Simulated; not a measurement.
## H6PbCNCl3 (Pm): a band-gap study from r2SCAN to G0W0 at the band limit

Wanted: the gap of H6PbCNCl3 (Pm) by functionals, hybrids and G0W0, carried to the basis limit, with what remains uncertain.

Method: density functionals, hybrids, G0W0, plane waves, PAW.

**1. Starting point**

Symmetry: Pm, No. 6, monoclinic system. The conventional cell has a = 5.753 Å, b = 5.765 Å, c = 5.855 Å, α = 90.00°, β = 90.03°, γ = 90.00°. H has 1 C at 1.09 Å nearest. Nearest to H lie 1 N at 1.04 Å. H has 1 N at 1.04 Å nearest. Nearest to Pb lie 6 Cl at 2.88 to 2.99 Å. Nearest to C lie 3 H at 1.09 Å and 1 N at 1.49 Å. Farther neighbours and most contacts between anions are not listed.

The cell and positions are those that the Materials Project relaxed with its own functionals (PBE, PBE+U or r2SCAN), kept fixed. Spin-orbit coupling is left out unless a step names it. The default PAW set here is soft_2. Its files were made with PBE.

**2. r2SCAN bands**

Levels along a band path, at the cheap level, show where the edges lie and whether the meshes to come will hold them.

This step: DFT, r2SCAN, plane waves, PAW.

The input, input.yaml:

```yaml
crystal:
  lattice:
    - [5.752832, 0.0, 0.0]
    - [0.0, 5.764671, 0.0]
    - [-0.002604, 0.0, 5.855201]
  atoms:
    - { symbol: H, position: [0.879476, 0.5, 0.790423] }
    - { symbol: H, position: [0.813252, 0.344072, 0.047387] }
    - { symbol: H, position: [0.813252, 0.655928, 0.047387] }
    - { symbol: H, position: [0.229661, 0.354316, 0.978538] }
    - { symbol: H, position: [0.229661, 0.645684, 0.978538] }
    - { symbol: H, position: [0.170957, 0.5, 0.216412] }
    - { symbol: Pb, position: [0.473988, 0.0, 0.483874] }
    - { symbol: C, position: [0.894268, 0.5, 0.976848] }
    - { symbol: "N", position: [0.144932, 0.5, 0.040731] }
    - { symbol: Cl, position: [0.427891, 0.0, 0.975558] }
    - { symbol: Cl, position: [0.429192, 0.5, 0.520036] }
    - { symbol: Cl, position: [0.971826, 0.0, 0.43966] }
kpoints:
  mp_grid: { grid: [4, 4, 4] }
  band_path:
    path:
      - [0.0, 0.0, 0.0]
      - [0.0, 0.5, 0.0]
      - [0.0, 0.5, 0.5]
      - [0.0, 0.0, 0.5]
      - [0.0, 0.0, 0.0]
      - [-0.5, 0.0, 0.5]
      - [-0.5, 0.5, 0.5]
      - [0.0, 0.5, 0.0]
      - [-0.5, 0.5, 0.0]
      - [-0.5, 0.0, 0.0]
      - [0.0, 0.0, 0.0]
    npoints: 10
hamiltonian:
  xc: r2scan
scf:
  occupations: { method: fermi_dirac, width: 0.02 }
  n_extra_bands: 8
output:
  eigenvalues: true
  write_density: true
  write_potential: true
  elf: true
  volumetric_format: npy
```

The run is started by

```bash
$ dft run input.yaml --threads 3 --pin off --max-ram 92160MiB --backend cuda --events-out ev --progress --plain --runs-dir out --devices 1 --max-vram 13GiB
```

Numbers of over 12 decimals in the logs are rounded to 6 here.

The log of the run:

```text
scf.n_extra_bands = 8 over 25 filled bands (N_el = 50.0): the run solves 33 bands
GPUs: using 1 of 1 available (devices: 1).
Engine: dft, x86_64-unknown-linux-gnu
Pseudopotentials: kind: paw
Pseudopotential: H, paw, valence charge 1, recommended cutoff 500 eV (meta_gga), H.paw
Pseudopotential: Pb, paw, valence charge 14, recommended cutoff 500 eV (meta_gga), Pb.paw
Pseudopotential: C, paw, valence charge 4, recommended cutoff 500 eV (meta_gga), C.paw
Pseudopotential: N, paw, valence charge 5, recommended cutoff 500 eV (meta_gga), N.paw
Pseudopotential: Cl, paw, valence charge 7, recommended cutoff 500 eV (meta_gga), Cl.paw
Functional definition: r2SCAN
  parameter k0 = 0.174
  parameter k1 = 0.065
  parameter a1 = 4.9479
  exchange = r2scan_x(k0 = k0, k1 = k1, a1 = a1)
  correlation = r2scan_c
device memory: the entry about to start is reckoned to put 3.5 GiB on a device that reports 43.1 GiB free (of which the cap on the GPU budget leaves the run 13.0 GiB)
GPU FFT provider: cuFFT
GPU libraries: cuBLAS 13.8.2, cuFFT 12.4.0, cuSOLVER 12.3.4
Crystal: 12 atoms, lattice volume = 194.177 Å³
Basis set: ecut = 500 eV, 4961 PW (Γ), exchange–correlation on 180×180×180 points (64 copies of the dense FFT grid, shifted against one another)
Bands: 33, of which v1, the nominal top of the filled ones, is band 25 counted from 1 (24 counted from 0)
Symmetry: 2 space group operations
Space group: Pm (ITA 6), of the structure as read, at distance tolerance 5.8e-5 Å
k-points: 30 of 64 (time reversal used)
Non-local potential: H, projectors of the file, l = 0: 2, l = 1: 1
Non-local potential: Pb, projectors of the file, l = 0: 2, l = 1: 2, l = 2: 2, l = 3: 2
Non-local potential: C, projectors of the file, l = 0: 2, l = 1: 2, l = 2: 1
Non-local potential: N, projectors of the file, l = 0: 2, l = 1: 2, l = 2: 1
Non-local potential: Cl, projectors of the file, l = 0: 2, l = 1: 2, l = 2: 2
PAW form: soft (Blöchl's): semilocal exchange-correlation on the pseudo side does not see the compensation charge
PAW frozen core: Pb, regenerated for the run's functional (the file was generated under x = pbe(κ = 0.804, μ = 0.219515), c = pbe(β = 0.066725))
PAW frozen core: C, regenerated for the run's functional (the file was generated under x = pbe(κ = 0.804, μ = 0.219515), c = pbe(β = 0.066725))
PAW frozen core: N, regenerated for the run's functional (the file was generated under x = pbe(κ = 0.804, μ = 0.219515), c = pbe(β = 0.066725))
PAW frozen core: Cl, regenerated for the run's functional (the file was generated under x = pbe(κ = 0.804, μ = 0.219515), c = pbe(β = 0.066725))
PAW one-centre angular grid: H, 302 points (default); XC on 160 Gauss nodes
PAW one-centre angular grid: Pb, 590 points (default); XC on 160 Gauss nodes
PAW one-centre angular grid: C, 302 points (default); XC on 239 of its mesh's 2573 points in the sphere
PAW one-centre angular grid: N, 302 points (default); XC on 160 Gauss nodes
PAW one-centre angular grid: Cl, 302 points (default); XC on 160 Gauss nodes
Initial density: superposition of atomic densities (neutral atoms: chi_scale 0, normalization atom), corrected by the library's trained network
Initial wavefunctions: pseudopotential atomic-orbital guess
GPU buffer pool allocated for 91125 grid points (all kernels)
GPU transforms: local potential and band sums: pruned to the plane-wave sphere, on 45×45×45
Functional: x = r2scan, c = r2scan; τ floored in thin density (d = 2e-4 eV/Å³)
SCF iter   1: F=—  HF=-15911.957719 eV  |F-HF|=—  |Δ(HF+E_count)|=         —  Δρ=4.74e-3  dr2=2.67e-2  dr2_τ=4.44e-1  ethr=1.77e-3  ⟨swp⟩=9.2  Hψ=5736  notcnv=0
preconditioner: auto → Resta (q_TF=auto, 2.176 Å⁻¹)  ε∞=2.6  [insulator: Δε(μ)=2.941 eV  Ē_g=14.612 eV  σ=0.020 eV  W_gap=1.00  n_scr=28 (ndim 8)  ℏωp=18.5 eV  f_vac=0.116  D(μ)=0.00/eV (n_scr^D=0)  ε∞_Penn≈2.6]
SCF iter   2: F=—  HF=-15911.783205 eV  |F-HF|=—  |Δ(HF+E_count)|=   1.75e-1  Δρ=2.52e-3  dr2=8.27e-3  dr2_τ=3.44e-4  ethr=5.35e-5  ⟨swp⟩=3.0  Hψ=2178  notcnv=0  defer=120
SCF iter   3: F=—  HF=-15911.780845 eV  |F-HF|=—  |Δ(HF+E_count)|=   2.36e-3  Δρ=6.15e-4  dr2=6.95e-4  dr2_τ=1.31e-4  ethr=1.65e-5  ⟨swp⟩=2.1  Hψ=1472  notcnv=0  defer=120
SCF iter   4: F=—  HF=-15911.780819 eV  |F-HF|=—  |Δ(HF+E_count)|=   2.60e-5  Δρ=1.37e-4  dr2=4.65e-5  dr2_τ=8.09e-6  ethr=1.39e-6  ⟨swp⟩=2.4  Hψ=1659  notcnv=0  defer=120
SCF iter   5: F=—  HF=-15911.780856 eV  |F-HF|=—  |Δ(HF+E_count)|=   3.72e-5  Δρ=4.03e-5  dr2=4.95e-6  dr2_τ=2.60e-7  ethr=9.31e-8  ⟨swp⟩=2.0  Hψ=1470  notcnv=0  defer=120
SCF iter   6: F=—  HF=-15911.780860 eV  |F-HF|=—  |Δ(HF+E_count)|=   3.80e-6  Δρ=1.77e-5  dr2=7.84e-7  dr2_τ=8.65e-8  ethr=9.90e-9  ⟨swp⟩=2.0  Hψ=1620  notcnv=0  defer=120
SCF iter   7: F=—  HF=-15911.780860 eV  |F-HF|=—  |Δ(HF+E_count)|=   1.82e-7  Δρ=7.17e-6  dr2=1.03e-7  dr2_τ=1.42e-8  ethr=1.57e-9  ⟨swp⟩=2.0  Hψ=1597  notcnv=0  defer=120
SCF iter   8: F=-15911.780860 eV  HF=-15911.780860 eV  |F-HF|=6.01e-9  |Δ(HF+E_count)|=   2.78e-8  Δρ=1.31e-6  dr2=4.52e-9  dr2_τ=2.53e-10  ethr=2.00e-10  ⟨swp⟩=10.1  Hψ=3590  notcnv=0
SCF 1 converged in 8 iterations: F = -15911.780860 eV  dr2 = 4.52e-9
[...]
device memory: the entry about to start is reckoned to put 2.7 GiB on a device that reports 44.8 GiB free (of which the cap on the GPU budget leaves the run 13.0 GiB)
NSCF: frozen V_eff on 101 k-points
SCF converged after 8 iterations
Free energy (F): -15911.780860 eV
Harris-Foulkes:  -15911.780860 eV  (|F-HF|=6.01e-9)
Internal energy: -15911.780860 eV  (E = F + TS)
E sigma→0 (E₀):  -15911.780860 eV
Fermi energy:    2.910858 eV
--- Per-component energies (eV) ---
  E_band       = -370.413268
  E_kinetic    = 1071.263676
  E_local      = -3122.848806  (includes V_loc(G=0)·N_el)
  E_nonlocal   = 517.740983
  E_hartree    = 1123.363727
  E_xc         = -680.538128
  E_vxc        = -774.936344  (∫ρ·V_xc dr)
  E_paw        = -12662.990933  (= ΣΔE_a)
  E_vpaw       = -353.890955  (= ΣTr[D̂ρ^β])
  E_aug_tail   = -0.002660  (compensation charges beyond the density's cutoff)
  E_vtau       = 45.533323  (kinetic-family band-sum trace: ∫τ·v_τ [+ j·A + Jᵃ·Aᵃ] dr)
  E_ewald      = -2158.270663
  E_core_change = 0.501944  (= ΣΔE_core)
  E_smearing   = -0.000000  (= −TS)
  E_closure    = -0.000000  (closes the sum)
  Σ components = -15911.780860   (vs F -15911.780860, Δ=0.00e0)
--- Band table (eV; the first three rows and the last of 30) ---
  k-point 0: bands = [... 21 lower, -0.5488, -0.4153, -0.0849, -0.0561, 6.3396, 7.3415, 7.5292, 7.9625, ... 4 higher]
  k-point 1: bands = [... 21 lower, -0.5337, -0.3814, -0.0924, -0.0457, 6.2089, 6.7991, 7.3491, 7.8583, ... 4 higher]
  k-point 2: bands = [... 21 lower, -0.3666, -0.3448, -0.1002, 0.0992, 5.0888, 7.2275, 7.4221, 7.7257, ... 4 higher]
  k-point 29: bands = [... 21 lower, -0.3908, 0.0818, 0.0932, 1.4383, 4.3876, 4.4168, 4.6459, 7.7704, ... 4 higher]
```

Wall time 6.6 s (1 × NVIDIA H100 80GB HBM3 (shared by 6 runs) with 3 threads of AMD EPYC 7R13 (Zen 3), shared host); peak memory 1.3 GiB.

The column dr2 measures how far the density is from self-consistency, as an energy; F and HF (Harris–Foulkes) agree once it is small.

This step gave:

```yaml
filled_bands: 25
gap: 2.943 eV
valence_top_at: E
conduction_bottom_at: k = (-0.500, 0.450, 0.500)
least_direct_gap: 2.949 eV
```

The gap is indirect, with the least direct gap 0.006 eV higher.

Electronic bands along the path, in eV, zero at the top of the highest nominally filled band:

| point | band 22 | band 23 | band 24 | band 25 | band 26 | band 27 | band 28 | band 29 |
| --- | --- | --- | --- | --- | --- | --- | --- | --- |
| Γ | -1.99 | -1.85 | -1.52 | -1.49 | 4.90 | 5.90 | 6.09 | 6.52 |
| halfway | -1.96 | -1.86 | -1.54 | -1.48 | 4.89 | 5.45 | 5.70 | 6.44 |
| Z | -1.86 | -1.69 | -1.52 | -1.29 | 3.79 | 5.54 | 6.15 | 6.31 |
| halfway | -1.95 | -1.67 | -1.58 | -1.10 | 3.59 | 4.47 | 5.95 | 6.52 |
| D | -1.85 | -1.66 | -1.66 | -0.75 | 3.31 | 3.40 | 5.82 | 6.71 |
| halfway | -1.90 | -1.76 | -1.58 | -1.15 | 3.44 | 4.65 | 5.95 | 6.49 |
| B | -1.80 | -1.78 | -1.54 | -1.34 | 3.65 | 5.79 | 5.98 | 6.29 |
| halfway | -1.97 | -1.82 | -1.53 | -1.48 | 4.77 | 5.36 | 5.91 | 6.42 |
| Γ | -1.99 | -1.85 | -1.52 | -1.49 | 4.90 | 5.90 | 6.09 | 6.52 |
| halfway | -2.00 | -1.66 | -1.58 | -1.36 | 4.41 | 5.18 | 5.72 | 5.85 |
| A | -2.00 | -1.66 | -1.35 | -0.52 | 3.29 | 3.53 | 5.44 | 6.11 |
| halfway | -1.87 | -1.49 | -1.35 | -0.37 | 3.10 | 3.29 | 4.38 | 6.44 |
| E | -1.83 | -1.36 | -1.35 | 0.00 | 2.95 | 2.98 | 3.21 | 6.33 |
| halfway | -1.94 | -1.51 | -1.50 | -0.87 | 3.38 | 4.10 | 4.97 | 6.60 |
| Z | -1.86 | -1.69 | -1.52 | -1.29 | 3.79 | 5.54 | 6.15 | 6.31 |
| halfway | -1.93 | -1.59 | -1.50 | -1.04 | 3.57 | 4.79 | 5.55 | 6.42 |
| C2 | -1.99 | -1.66 | -1.34 | -0.40 | 3.36 | 3.51 | 5.37 | 6.30 |
| halfway | -1.92 | -1.65 | -1.45 | -0.78 | 3.62 | 4.59 | 5.50 | 5.80 |
| Y2 | -1.88 | -1.63 | -1.60 | -0.93 | 3.83 | 5.20 | 5.73 | 5.74 |
| halfway | -1.93 | -1.69 | -1.57 | -1.51 | 4.91 | 5.41 | 5.83 | 5.89 |
| Γ | -1.99 | -1.85 | -1.52 | -1.49 | 4.90 | 5.90 | 6.09 | 6.52 |

ELF in the ac plane at fractional y = 0.500, with atoms of H and C and N and Cl within 0.2 Å of it. It is the smooth field of the valence electrons, not physical close to the nuclei.

Ten even steps from '_' (0.01 × 1e-1) to '@' (9.97 × 1e-1), each cell a mean:
```
####**##**--__________::==--..--
==--====--..__________..++##%%##
++..__..______....____::##@@@@@@
**________::==++++::__..##@@@@@@
==____::++##%%%%##**::__--%%@@@@
____..++##%%%%%%%%%%++____--**==
____--**%%%%##**%%%%##--________
____--##%%%%==--##%%##==________
____::**%%%%####%%%%##==..______
______::**%%%%%%%%%%**::________
__::--::::++######**--__________
..##@@%%--..--====::____________
::%%@@@@##..____..______..::..__
==##%%%%**::__________::==++==::
##**--++++::__________--**##++++
%%**::++**--__________--**++::==
```
Columns run along a (5.8 Å), rows up along c (5.9 Å). Atoms in or near the plane, at fractional coordinates: H at (0.88, 0.79), H at (0.17, 0.22), C at (0.89, 0.98), N at (0.14, 0.04), Cl at (0.43, 0.52).

Electrostatic potential energy in the ac plane at fractional y = 0.500, with atoms of H and C and N and Cl within 0.2 Å of it. With pseudopotentials it is smooth inside the atoms' cores, unlike the true potential.

Values in eV, 16 rows by 16 columns, each cell a mean:
```
-13 -18 -31 -20  -2   3   5   6   7   7   6   4  -7 -41 -52 -47
 -3   0  -1   1   3   5   6   6   7   7   6   5   0 -16 -31 -20
  3   4   4   5   5   6   7   7   7   7   7   6   3 -15 -32  -8
  4   6   6   6   6   6   6   7   7   7   7   6   3 -15 -33  -6
  6   6   7   7   6   5   2   2   4   6   7   7   5   1  -2   3
  7   7   7   7   5  -5 -19 -21  -9   3   7   7   7   6   5   6
  7   7   7   7   1 -24 -44 -46 -32  -5   6   7   7   7   7   7
  7   7   7   6  -2 -33 -50 -51 -40 -10   5   7   7   7   7   7
  7   7   7   6   1 -21 -42 -44 -29  -3   6   7   7   7   7   7
  6   6   6   5   4  -2 -13 -15  -5   4   7   7   7   7   7   7
  5   4   2   2   4   4   3   4   5   7   7   7   7   7   7   6
  4   0 -19 -19   0   5   6   7   7   7   7   7   7   7   6   6
  3  -4 -33 -34  -3   4   6   7   7   7   7   7   6   6   5   5
  0 -13 -30 -23  -2   4   5   6   7   7   7   6   5   3   1   1
 -9 -39 -51 -44 -11   3   5   6   6   7   6   5   2 -10 -21 -15
-18 -42 -52 -46 -13   2   5   6   6   6   6   4  -5 -37 -52 -45
```
Columns run along a (5.8 Å; values clipped at the 3rd and 97th percentile), rows up along c (5.9 Å). Atoms in or near the plane, at fractional coordinates: H at (0.88, 0.79), H at (0.17, 0.22), C at (0.89, 0.98), N at (0.14, 0.04), Cl at (0.43, 0.52).

**3. LDA**

Another semilocal functional, at almost no cost, to see the spread among them.

This step: DFT, LDA, plane waves, PAW.

input.yaml: that of step 2 with these lines changed.

```diff
@@ -26,14 +26,12 @@
       - [0.0, 0.0, 0.5]
-      - [0.0, 0.0, 0.0]
       - [-0.5, 0.0, 0.5]
       - [-0.5, 0.5, 0.5]
-      - [0.0, 0.5, 0.0]
       - [-0.5, 0.5, 0.0]
       - [-0.5, 0.0, 0.0]
-      - [0.0, 0.0, 0.0]
-    npoints: 10
+      - [-0.5, 0.45, 0.5]
+    npoints: 1
 hamiltonian:
-  xc: r2scan
+  xc: lda
 scf:
-  occupations: { method: fermi_dirac, width: 0.02 }
+  occupations: { method: fixed }
   n_extra_bands: 8
@@ -41,5 +39 @@
   eigenvalues: true
-  write_density: true
-  write_potential: true
-  elf: true
-  volumetric_format: npy
```

The log of the run:

```text
[...]
GPUs: using 1 of 1 available (devices: 1).
[...]
GPU FFT provider: cuFFT
GPU libraries: cuBLAS 13.8.2, cuFFT 12.4.0, cuSOLVER 12.3.4
Crystal: 12 atoms, lattice volume = 194.177 Å³
Basis set: ecut = 420 eV, 3807 PW (Γ)
Bands: 33, of which v1, the nominal top of the filled ones, is band 25 counted from 1 (24 counted from 0)
Symmetry: 2 space group operations
[...]
--- Band table (eV; the first three rows and the last of 30) ---
  k-point 0: bands = [... 21 lower, -0.4182, -0.2796, 0.0492, 0.0761, 5.6248, 6.6890, 6.8676, 7.2620, ... 4 higher]
  k-point 1: bands = [... 21 lower, -0.4121, -0.2448, 0.0404, 0.0715, 5.5661, 6.0990, 6.7016, 7.1850, ... 4 higher]
  k-point 2: bands = [... 21 lower, -0.2467, -0.2265, 0.0310, 0.1605, 4.4636, 6.5910, 6.7312, 7.0299, ... 4 higher]
  k-point 29: bands = [... 21 lower, -0.2566, 0.2153, 0.2314, 1.3708, 3.7520, 3.7730, 3.9943, 7.0741, ... 4 higher]
[key lines of the parts left out:]
SCF converged after 8 iterations
Free energy (F): -15451.972910 eV
Fermi energy:    1.370778 eV
```

Run time: 4.3 s. Hardware: 1 × NVIDIA H100 80GB HBM3 (shared by 6 runs) with 3 threads; peak memory 0.92 GiB; 4.4 s of CPU time.

This step gave:

| Property | Result |
| --- | --- |
| gap | 2.373 eV |
| valence top at | E |
| conduction bottom at | k = (-0.500, 0.450, 0.500) |
| least direct gap | 2.381 eV |

The gap stands −0.57 eV against r2SCAN.

**4. r2SCAN+SOC**

Spin-orbit coupling can split or shift the edges; a non-collinear run measures by how much.

This step: DFT, r2SCAN with spin-orbit coupling, plane waves, PAW.

input.yaml: that of step 3 with these lines changed.

```diff
@@ -33,6 +33,9 @@
 hamiltonian:
-  xc: lda
+  xc: r2scan
 scf:
   occupations: { method: fixed }
-  n_extra_bands: 8
+  n_extra_bands: 16
+magnetization:
+  noncollinear: true
+  spin_orbit: true
 output:
```

The log of the run:

```text
[...]
GPUs: using 1 of 1 available (devices: 1).
[...]
non-collinear run that drives no moment, with spin-orbit: no starting moment large enough to seed its density (crystal.atoms[].spin), no starting occupations that ask for one, no magnetisation constraint and no magnetic field, so the semilocal B_xc is pinned to zero
[...]
GPU FFT provider: cuFFT
[...]
k-point 0: bands = [... 46 lower, -0.1303, -0.1303, -0.0570, -0.0570, 6.2238, 6.2238, 6.4211, 6.4211, ... 12 higher]
  k-point 1: bands = [... 46 lower, -0.1326, -0.1257, -0.0542, -0.0470, 5.5227, 5.7104, 6.6958, 6.7970, ... 12 higher]
  k-point 2: bands = [... 46 lower, -0.1201, -0.1201, 0.1011, 0.1011, 4.6659, 4.6659, 7.0083, 7.0083, ... 12 higher]
  k-point 29: bands = [... 46 lower, 0.0923, 0.0923, 1.4485, 1.4485, 3.2034, 3.2034, 4.8835, 4.8835, ... 12 higher]
[key lines of the parts left out:]
SCF converged after 9 iterations
Magnetization: |M| = 0.0000 μB,  M = (+0.0000, +0.0000, +0.0000) μB
Free energy (F): -15877.006919 eV
Fermi energy:    1.448512 eV
```

Run time: 16 s. Hardware: 1 × NVIDIA H100 80GB HBM3 (shared by 6 runs) with 3 threads; peak memory 1.4 GiB; 36 s of CPU time.

This step gave:

* gap: 1.709 eV
* valence top at: E
* conduction bottom at: k = (-0.500, 0.450, 0.500)
* least direct gap: 1.722 eV

The gap stands −1.23 eV against r2SCAN.

**5. HSE06**

The screened hybrid is the usual rung above semilocal functionals: a quarter of exact exchange, cut off beyond a few ångström.

This step: DFT, HSE06, plane waves, PAW.

input.yaml: that of step 4 with these lines changed.

```diff
@@ -33,9 +33,6 @@
 hamiltonian:
-  xc: r2scan
+  xc: hse06
 scf:
   occupations: { method: fixed }
-  n_extra_bands: 16
-magnetization:
-  noncollinear: true
-  spin_orbit: true
+  n_extra_bands: 8
 output:
```

The log of the run:

```text
[...]
GPUs: using 1 of 1 available (devices: 1).
[...]
davidson cushion auto → on  (no smearing: the cushion is to keep the highest requested band from converging to the state above it; pin scf.eigensolver.cushion to override)
[...]
GPU FFT provider: cuFFT
GPU libraries: cuBLAS 13.8.2, cuFFT 12.4.0, cuSOLVER 12.3.4
Crystal: 12 atoms, lattice volume = 194.177 Å³
Basis set: ecut = 420 eV, 3807 PW (Γ)
[...]
Fermi energy:    1.204554 eV
[...]
--- Band table (eV; the first three rows and the last of 30) ---
  k-point 0: bands = [... 21 lower, -1.1149, -0.9754, -0.6448, -0.6170, 6.5921, 7.6366, 7.8207, 8.2418, ... 4 higher]
  k-point 1: bands = [... 21 lower, -1.0906, -0.9444, -0.6518, -0.5802, 6.4366, 7.0619, 7.6420, 8.1626, ... 4 higher]
  k-point 2: bands = [... 21 lower, -0.9349, -0.8949, -0.6593, -0.3147, 5.2519, 7.5226, 7.7006, 8.0274, ... 4 higher]
  k-point 29: bands = [... 21 lower, -0.9568, -0.4785, -0.4636, 1.2046, 4.5346, 4.5585, 4.7809, 8.0654, ... 4 higher]
[key lines of the parts left out:]
Free energy (F): -15888.253899 eV
```

Wall time 42 s (1 × NVIDIA H100 80GB HBM3 (shared by 6 runs) with 3 threads); peak memory 1.7 GiB; 75 s of CPU time.

Numbers from this step:

```
gap                  : 3.322 eV
valence top at       : E
conduction bottom at : k = (-0.500, 0.450, 0.500)
least direct gap     : 3.330 eV
```

The gap stands +0.38 eV against r2SCAN.

(Continued in part 2 of 3.)

[Paths, hosts, dates, memory and timing lines, banners, echoed tables and standing remarks are left out of the program output.]

[Logs are printed without paths, hosts, clocks, repeated set-up lines and the standing remarks that a program may print on its own settings, such as how far it seeks lower states.]

[Runs of the session that timed out or met a known fault of the program may be left out.]

[Cells called generated may have been cut or substituted from an entry of the Crystallography Open Database or the Materials Project.]

[Hosts, paths, dates, database ids (printed as entryN), source tags and the programs' standing remarks are cut or masked in the printed files.]
